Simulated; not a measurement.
## The vacancy V_Cs in CsCaF3 (Pm-3m) at charge −1

How does the lattice of CsCaF3 (Pm-3m) respond to V_Cs at charge −1, and which states lie at the filling edge? The model is a cell of 60 host atoms with 1 Cs taken out.

Method: plane-wave PAW DFT, PBEsol; relaxation and single points of a defect supercell at fixed charge in a uniform background.

### Step 1. Set-up

The cell holds 59 atoms: 11 Cs, 12 Ca and 36 F. Cell: a = 10.048 Å, b = 12.710 Å, c = 8.987 Å, α = 90.0°, β = 90.0°, γ = 108.4°. It derives from CsCaF3 (space group Pm-3m). Nearest the centre at fractional (0.667, 0.667, 0.500): F42 at 3.18 Å, F56 at 3.18 Å, F57 at 3.18 Å, F30 at 3.18 Å, F53 at 3.18 Å, F39 at 3.18 Å, F38 at 3.18 Å, F52 at 3.18 Å. The cell carries charge −1.

Coordinates:

```xyz
59
Lattice="8.9875 4.4937 0.0000 -8.9875 8.9875 0.0000 0.0000 0.0000 8.9875" Properties=species:S:1:pos:R:3 pbc="T T T"
Cs    0.0000    0.0000    0.0000
Cs    0.0000    4.4937    0.0000
Cs    4.4937    4.4937    0.0000
Ca   -2.2469    2.2469    2.2469
Ca    2.2469    2.2469    2.2469
Ca    2.2469    6.7406    2.2469
F     0.0000    2.2469    2.2469
F     4.4937    2.2469    2.2469
F     4.4937    6.7406    2.2469
F    -2.2469    4.4937    2.2469
F     2.2469    4.4937    2.2469
F     6.7406    4.4937    2.2469
F    -2.2469    2.2469    0.0000
F     2.2469    2.2469    0.0000
F     2.2469    6.7406    0.0000
Cs    0.0000    0.0000    4.4937
Cs    0.0000    4.4937    4.4937
Cs    4.4937    4.4937    4.4937
Ca   -2.2469    2.2469    6.7406
Ca    2.2469    2.2469    6.7406
Ca    2.2469    6.7406    6.7406
F     0.0000    2.2469    6.7406
F     4.4937    2.2469    6.7406
F     4.4937    6.7406    6.7406
F    -2.2469    4.4937    6.7406
F     2.2469    4.4937    6.7406
F     6.7406    4.4937    6.7406
F    -2.2469    2.2469    4.4937
F     2.2469    2.2469    4.4937
F     2.2469    6.7406    4.4937
Cs   -4.4937    4.4937    0.0000
Cs   -4.4937    8.9875    0.0000
Cs    0.0000    8.9875    0.0000
Ca   -6.7406    6.7406    2.2469
Ca   -2.2469    6.7406    2.2469
Ca   -2.2469   11.2343    2.2469
F    -4.4937    6.7406    2.2469
F     0.0000    6.7406    2.2469
F     0.0000   11.2343    2.2469
F    -6.7406    8.9875    2.2469
F    -2.2469    8.9875    2.2469
F     2.2469    8.9875    2.2469
F    -6.7406    6.7406    0.0000
F    -2.2469    6.7406    0.0000
F    -2.2469   11.2343    0.0000
Cs   -4.4937    4.4937    4.4937
Cs   -4.4937    8.9875    4.4937
Ca   -6.7406    6.7406    6.7406
Ca   -2.2469    6.7406    6.7406
Ca   -2.2469   11.2343    6.7406
F    -4.4937    6.7406    6.7406
F     0.0000    6.7406    6.7406
F     0.0000   11.2343    6.7406
F    -6.7406    8.9875    6.7406
F    -2.2469    8.9875    6.7406
F     2.2469    8.9875    6.7406
F    -6.7406    6.7406    4.4937
F    -2.2469    6.7406    4.4937
F    -2.2469   11.2343    4.4937
```

The host's dielectric constants go in as inputs: 2.41 for the electrons alone, 9.75 with the ions, from a response run on this crystal (DFPT, PBEsol) at that run's own cell.

The cell's shortest repeat is 9.0 Å.

### Step 2. Relaxing the atoms, PBEsol

Each atom starts 0.05 Å or so off its site in a random direction: a symmetric start keeps its symmetry, and would miss off-centre moves and Jahn–Teller distortions. Forces are taken at one point at (¼, ¼, ¼). The cell holds 1 electron more than the neutral one, with a uniform background that keeps it neutral on the whole.

qm1.relax/input.yaml

```yaml
crystal:
  lattice:
    - [8.98746522, 4.49373261, 0.0]
    - [-4.49373261, 4.49373261, 0.0]
    - [0.0, 0.0, 4.49373261]
  atoms:
    - { symbol: Cs, position: [0.0, 0.0, 0.0] }
    - { symbol: Cs, position: [0.33333333, 0.66666667, 0.0] }
    - { symbol: Cs, position: [0.66666667, 0.33333333, 0.0] }
    - { symbol: Ca, position: [0.0, 0.5, 0.5] }
    - { symbol: Ca, position: [0.33333333, 0.16666667, 0.5] }
    - { symbol: Ca, position: [0.66666667, 0.83333333, 0.5] }
    - { symbol: F, position: [0.16666667, 0.33333333, 0.5] }
    - { symbol: F, position: [0.5, 0.0, 0.5] }
    - { symbol: F, position: [0.83333333, 0.66666667, 0.5] }
    - { symbol: F, position: [0.16666667, 0.83333333, 0.5] }
    - { symbol: F, position: [0.5, 0.5, 0.5] }
    - { symbol: F, position: [0.83333333, 0.16666667, 0.5] }
    - { symbol: F, position: [0.0, 0.5, 0.0] }
    - { symbol: F, position: [0.33333333, 0.16666667, 0.0] }
    - { symbol: F, position: [0.66666667, 0.83333333, 0.0] }
  supercell: [1, 2, 2]
  defects: [{ vacancy: 47 }]
total_charge: -1
basis:
  ecutwfc: 420
  xc_grid: 2
hamiltonian:
  xc: pbesol
kpoints:
  mp_grid: { grid: [1, 1, 1], shift: [0.25, 0.25, 0.25] }
scf:
  occupations: { method: fixed }
  max_iter: 100
output:
  forces: true
  charged_corrections: { epsilon: 2.41, static_epsilon: 9.75 }
relax:
  f_tol: 0.02
  max_steps: 80
  random_displacement: { amplitude: 0.05, seed: 9967 }
checkpoint:
  write: "../qm1.relax.run"
  compress: false
  write_wavefunctions: true
  write_every: 100000
```

Started as:

```console
dft run input.yaml --threads 4 --pin off --max-ram 7536MiB --backend cpu --events-out ev --progress --plain --runs-dir out
```

Numbers of over 12 decimals in the logs are rounded to 6 here.

What it wrote:

```text
[... repeated set-up lines and file paths are left out, and long positions are rounded to six places ...]
Engine: dft, x86_64-unknown-linux-gnu
Pseudopotentials: kind: paw
Pseudopotential: Cs, paw, valence charge 9, recommended cutoff 420 eV (normal), Cs.paw
Pseudopotential: Ca, paw, valence charge 10, recommended cutoff 420 eV (normal), Ca.paw
Pseudopotential: F, paw, valence charge 7, recommended cutoff 420 eV (normal), F.paw
Functional definition: PBEsol
  exchange = pbesol_x
  correlation = pbesol_c
Crystal: 59 atoms, lattice volume = 1088.937 Å³
Basis set: ecut = 420 eV, 21293 PW (Γ), exchange–correlation on 144×180×128 points (8 copies of the dense FFT grid, shifted against one another)
Bands: 295, of which v1, the nominal top of the filled ones, is band 236 counted from 1 (235 counted from 0)
Symmetry: 1 space group operations
k-points: 1
Non-local potential: Cs, projectors of the file, l = 0: 3, l = 1: 2, l = 2: 2, l = 3: 2
Non-local potential: Ca, projectors of the file, l = 0: 3, l = 1: 2, l = 2: 2
Non-local potential: F, projectors of the file, l = 0: 2, l = 1: 2, l = 2: 1
PAW form: soft (Blöchl's): semilocal exchange-correlation on the pseudo side does not see the compensation charge
PAW frozen core: Cs, regenerated for the run's functional, and the local potential with it (the file was generated under x = pbe(κ = 0.804, μ = 0.219515), c = pbe(β = 0.066725))
PAW frozen core: Ca, regenerated for the run's functional, and the local potential with it (the file was generated under x = pbe(κ = 0.804, μ = 0.219515), c = pbe(β = 0.066725))
PAW frozen core: F, regenerated for the run's functional, and the local potential with it (the file was generated under x = pbe(κ = 0.804, μ = 0.219515), c = pbe(β = 0.066725))
PAW one-centre angular grid: Cs, 194 points (default); XC on 64 Gauss nodes
PAW one-centre angular grid: Ca, 110 points (default); XC on 64 Gauss nodes
PAW one-centre angular grid: F, 110 points (default); XC on 64 Gauss nodes
Initial density: superposition of atomic densities (neutral atoms scaled as one to the charged cell's electrons: chi_scale 0, normalization atom), corrected by the library's trained network
Initial wavefunctions: pseudopotential atomic-orbital guess
Functional: x = pbesol(κ = 0.804, μ = 0.123457), c = pbesol(β = 0.046)
SCF iter   1: F=—  HF=-111883.685616 eV  |F-HF|=—  |Δ(HF+E_count)|=         —  Δρ=1.70e-2  dr2=2.04e0  ethr=1.77e-3  ⟨swp⟩=8.0  Hψ=883  notcnv=0  defer=57
preconditioner: auto → Resta (q_TF=auto, 2.373 Å⁻¹)  ε∞=3.0  [insulator: Δε(μ)=6.782 eV  Ē_g=16.945 eV  n_scr=240 (ndim 8)  ℏωp=23.8 eV  f_vac=0.057  ε∞_Penn≈3.0]
SCF iter   2: F=—  HF=-111883.136254 eV  |F-HF|=—  |Δ(HF+E_count)|=   5.49e-1  Δρ=4.33e-3  dr2=1.09e-1  ethr=4.31e-4  ⟨swp⟩=5.0  Hψ=768  notcnv=0  defer=57
SCF iter   3: F=—  HF=-111883.112293 eV  |F-HF|=—  |Δ(HF+E_count)|=   2.40e-2  Δρ=1.19e-3  dr2=1.66e-2  ethr=2.30e-5  ⟨swp⟩=6.0  Hψ=638  notcnv=0  defer=57
SCF iter   4: F=—  HF=-111883.113257 eV  |F-HF|=—  |Δ(HF+E_count)|=   9.64e-4  Δρ=2.79e-4  dr2=8.10e-4  ethr=3.51e-6  ⟨swp⟩=3.0  Hψ=480  notcnv=0  defer=57
SCF iter   5: F=—  HF=-111883.114193 eV  |F-HF|=—  |Δ(HF+E_count)|=   9.37e-4  Δρ=1.70e-4  dr2=1.95e-4  ethr=1.72e-7  ⟨swp⟩=2.0  Hψ=531  notcnv=0  defer=57
SCF iter   6: F=-111883.114172 eV  HF=-111883.114162 eV  |F-HF|=9.43e-6  |Δ(HF+E_count)|=   3.11e-5  Δρ=3.34e-5  dr2=9.00e-6  ethr=2.12e-9  ⟨swp⟩=3.0  Hψ=1064  notcnv=0
SCF 1 converged in 6 iterations: F = -111883.114172 eV  dr2 = 9.00e-6
  greatest PAW one-centre occupation: 0.996 electrons in one spin orbital (limit 2), on the Ca atom at site 47 (counted from 0), in its partial waves of l = 0
relax step   1: F+E_penalty+E_count = -111883.11417168 eV  Δ(F+E_penalty+E_count) = +0.000e0 eV  max|allowed force component| = 1.020e0 eV/Å  Δτ_max = 0.0000 Å  (6 SCF iters, dr2 threshold 1.00e-5 eV, accepted)
[... the SCF cycles and remarks between the steps are left out from here to the last step ...]
relax step   2: F+E_penalty+E_count = -111883.79836624 eV  Δ(F+E_penalty+E_count) = -6.842e-1 eV  max|allowed force component| = 3.348e-1 eV/Å  Δτ_max = 0.1954 Å  (6 SCF iters, dr2 threshold 6.51e-5 eV, accepted)
relax step   3: F+E_penalty+E_count = -111883.97258840 eV  Δ(F+E_penalty+E_count) = -1.742e-1 eV  max|allowed force component| = 1.389e-1 eV/Å  Δτ_max = 0.1233 Å  (7 SCF iters, dr2 threshold 7.01e-6 eV, accepted)
relax step   4: F+E_penalty+E_count = -111883.98245401 eV  Δ(F+E_penalty+E_count) = -9.866e-3 eV  max|allowed force component| = 3.001e-2 eV/Å  Δτ_max = 0.0179 Å  (6 SCF iters, dr2 threshold 2.08e-6 eV, accepted)
SCF iter   1: F=—  HF=-111883.984094 eV  |F-HF|=—  |Δ(HF+E_count)|=         —  Δρ=6.00e-4  dr2=2.82e-3  ethr=7.64e-6  ⟨swp⟩=5.0  Hψ=515  notcnv=0  defer=57
SCF iter   2: F=—  HF=-111883.983235 eV  |F-HF|=—  |Δ(HF+E_count)|=   8.59e-4  Δρ=2.59e-4  dr2=5.14e-4  ethr=5.97e-7  ⟨swp⟩=3.0  Hψ=491  notcnv=0  defer=57
SCF iter   3: F=—  HF=-111883.983042 eV  |F-HF|=—  |Δ(HF+E_count)|=   1.94e-4  Δρ=4.65e-5  dr2=1.28e-5  ethr=1.09e-7  ⟨swp⟩=2.0  Hψ=420  notcnv=0  defer=56
SCF iter   4: F=—  HF=-111883.983036 eV  |F-HF|=—  |Δ(HF+E_count)|=   5.32e-6  Δρ=2.87e-5  dr2=5.33e-6  ethr=2.72e-9  ⟨swp⟩=2.0  Hψ=479  notcnv=0  defer=56
SCF iter   5: F=—  HF=-111883.983035 eV  |F-HF|=—  |Δ(HF+E_count)|=   9.45e-7  Δρ=6.35e-6  dr2=3.39e-7  ethr=1.13e-9  ⟨swp⟩=2.0  Hψ=465  notcnv=0  defer=56
SCF iter   6: F=-111883.983036 eV  HF=-111883.983036 eV  |F-HF|=1.31e-8  |Δ(HF+E_count)|=   1.88e-7  Δρ=1.36e-6  dr2=1.82e-8  ethr=2.12e-11  ⟨swp⟩=4.0  Hψ=804  notcnv=0
SCF 5 converged in 6 iterations: F = -111883.983036 eV  dr2 = 1.82e-8
relax step   5: F+E_penalty+E_count = -111883.98303557 eV  Δ(F+E_penalty+E_count) = -5.816e-4 eV  max|allowed force component| = 1.326e-3 eV/Å  Δτ_max = 0.0056 Å  (6 SCF iters, accepted)
NSCF: frozen V_eff on 1 k-points
the band table was solved once a step of the walk had ended and its energy, with any forces and stress, was formed, with the checks that follow a solve (1372 applications of the Hamiltonian). They found nothing against the state; [...]
SCF converged after 6 iterations
Free energy (F): -111883.983036 eV
Harris-Foulkes:  -111883.983036 eV  (|F-HF|=1.31e-8)
Internal energy: -111883.983036 eV  (E = F + TS)
E sigma→0 (E₀):  -111883.983036 eV
Fermi energy:    2.300410 eV
--- Per-component energies (eV) ---
  E_band       = -3124.359606
  E_kinetic    = 12371.268420
  E_local      = -35454.489773  (includes V_loc(G=0)·N_el)
  E_nonlocal   = 3773.678863
  E_hartree    = 13353.775329
  E_xc         = -6402.747976
  E_vxc        = -7137.634154  (∫ρ·V_xc dr)
  E_paw        = -71830.915518  (= ΣΔE_a)
  E_vpaw       = -3384.807998  (= ΣTr[D̂ρ^β])
  E_aug_tail   = 0.073117  (compensation charges beyond the density's cutoff)
  E_ewald      = -27699.164726
  E_core_change = 4.539227  (= ΣΔE_core)
  E_smearing   = -0.000000  (= −TS)
  E_closure    = -0.000000  (closes the sum)
  E_deformation_potential = -14.044822  (in the stress; not in F)
  Σ components = -111883.983036   (vs F -111883.983036, Δ=0.00e0)
--- Forces (eV/Å), atoms counted from 1 ---
  atom   1  Cs     0.00022526     0.00068474    -0.00024621
  atom   2  Cs    -0.00056352    -0.00077929     0.00012283
  [... 27 atoms left out ...]
  atom  30  F      0.00000828    -0.00041088    -0.00026579
  [... 7 atoms left out ...]
  atom  38  F      0.00013734    -0.00005848    -0.00061566
  atom  39  F      0.00026658    -0.00071780     0.00007682
  [... 2 atoms left out ...]
  atom  42  F     -0.00017726    -0.00045699    -0.00060833
  [... 9 atoms left out ...]
  atom  52  F     -0.00059261     0.00068232     0.00054359
  atom  53  F     -0.00008065    -0.00007302     0.00053266
  [... 1 atom left out ...]
  atom  55  F      0.00043381    -0.00003678    -0.00036102
  atom  56  F     -0.00064421    -0.00048632     0.00005958
  atom  57  F     -0.00000578     0.00054432     0.00040662
  [... 1 atom left out ...]
  atom  59  F     -0.00014756     0.00049737     0.00003803
  max |Σ_I F_I| component: 1.03e-4 eV/Å
--- Charged-cell corrections in eV (Makov–Payne, q = -1.000 e, ε = 9.750) ---
  F (periodic)     = -111883.983036  (uncorrected; the corrections below are reported, never added to it)
  E_corr1          = +0.199289  (monopole, q²α_M/2εL)
  F Makov-Payne    = -111883.783746  (F + E_corr1; no measured alignment; for a localised charge, not one spread in a band: unchecked)
  no potential alignment in this run, which stands beside a crystal: run the host's input off dft write-host-input, and read the two finished runs by dft place-levels (neither reads a slab, a wire or a sheet, whose cell leaves a vacuum)
--- Band table (eV) ---
  k-point 0: bands = ["-33.1720", "-33.1697", "-33.1687", "-33.1664", [... 287 left out ...] "12.0828", "12.1365", "12.1808", "12.2223"]
--- Relaxed structure (5 steps of the walk, 5 accepted, 0 SCFs on fresh bases) ---
  F+E_penalty+E_count = -111883.98303557 eV   max|allowed force component| = 1.326e-3 eV/Å
  atoms:
    - { symbol: Cs, position: [-0.000661, -0.000820, 0.000886] }
    - { symbol: Cs, position: [0.334193, 0.334099, 0.000864] }
    [... 27 atoms left out ...]
    - { symbol: F, position: [0.665899, 0.406420, 0.500856] }
    [... 7 atoms left out ...]
    - { symbol: F, position: [0.492802, 0.492823, 0.240438] }
    - { symbol: F, position: [0.840740, 0.840520, 0.240410] }
    [... 2 atoms left out ...]
    - { symbol: F, position: [0.839885, 0.580057, 0.239991] }
    [... 9 atoms left out ...]
    - { symbol: F, position: [0.492756, 0.492737, 0.761244] }
    - { symbol: F, position: [0.840701, 0.840448, 0.761316] }
    [... 1 atom left out ...]
    - { symbol: F, position: [0.493642, 0.753214, 0.761893] }
    - { symbol: F, position: [0.839899, 0.580004, 0.761769] }
    - { symbol: F, position: [0.014373, 0.753674, 0.500858] }
    [... 1 atom left out ...]
    - { symbol: F, position: [0.667621, 0.926796, 0.500887] }
```

The job ended after 42 s (4 threads of Intel Xeon 6975P-C (Granite Rapids), shared host; peak memory 2.1 GiB).

The steps of the relaxation:

```tsv
step	energy less that of the first step (eV)	largest force component (eV/Å)
1	0.0000	1.0204
2	-0.6842	0.3348
3	-0.8584	0.1389
4	-0.8683	0.0300
5	-0.8689	0.0013
```

The atoms that moved most (Å, from the sites as typed, ahead of the random displacement, the mean shift of all atoms taken out):

```tsv
atom	dx	dy	dz	length
F57	0.095	0.097	0.000	0.136
F58	-0.095	-0.096	0.000	0.136
F39	0.001	0.098	-0.094	0.136
F52	-0.001	-0.098	0.093	0.135
F53	0.001	0.097	0.094	0.135
F38	-0.001	-0.097	-0.094	0.135
F41	-0.087	0.001	-0.099	0.132
F55	-0.087	0.000	0.099	0.132
```

The largest force component ends at 0.0013 eV/Å, within the tolerance of 0.02 eV/Å. The energy fell by 0.87 eV, counted from the randomly displaced start.

Neighbours of the ideal centre at the end:

```tsv
atom	distance (Å)
F59	3.303
F41	3.303
F42	3.304
F30	3.305
F38	3.307
F39	3.308
F58	3.312
F55	3.314
F57	3.315
F56	3.315
F53	3.318
F52	3.318
```

(Part 1 of 2 ends here.)

[Logs are printed without paths, hosts, clocks, repeated set-up lines and the standing remarks that a program may print on its own settings, such as how far it seeks lower states.]

[Hosts, paths, dates, database ids (printed as entryN), source tags and the programs' standing remarks are cut or masked in the printed files.]

[A defect's name tells the site on which it was built; relaxed atoms can leave that site.]

[For some hosts the program warned that the k-mesh of the response run may be too coarse for force constants and the static dielectric constant; such warnings are not shown here.]
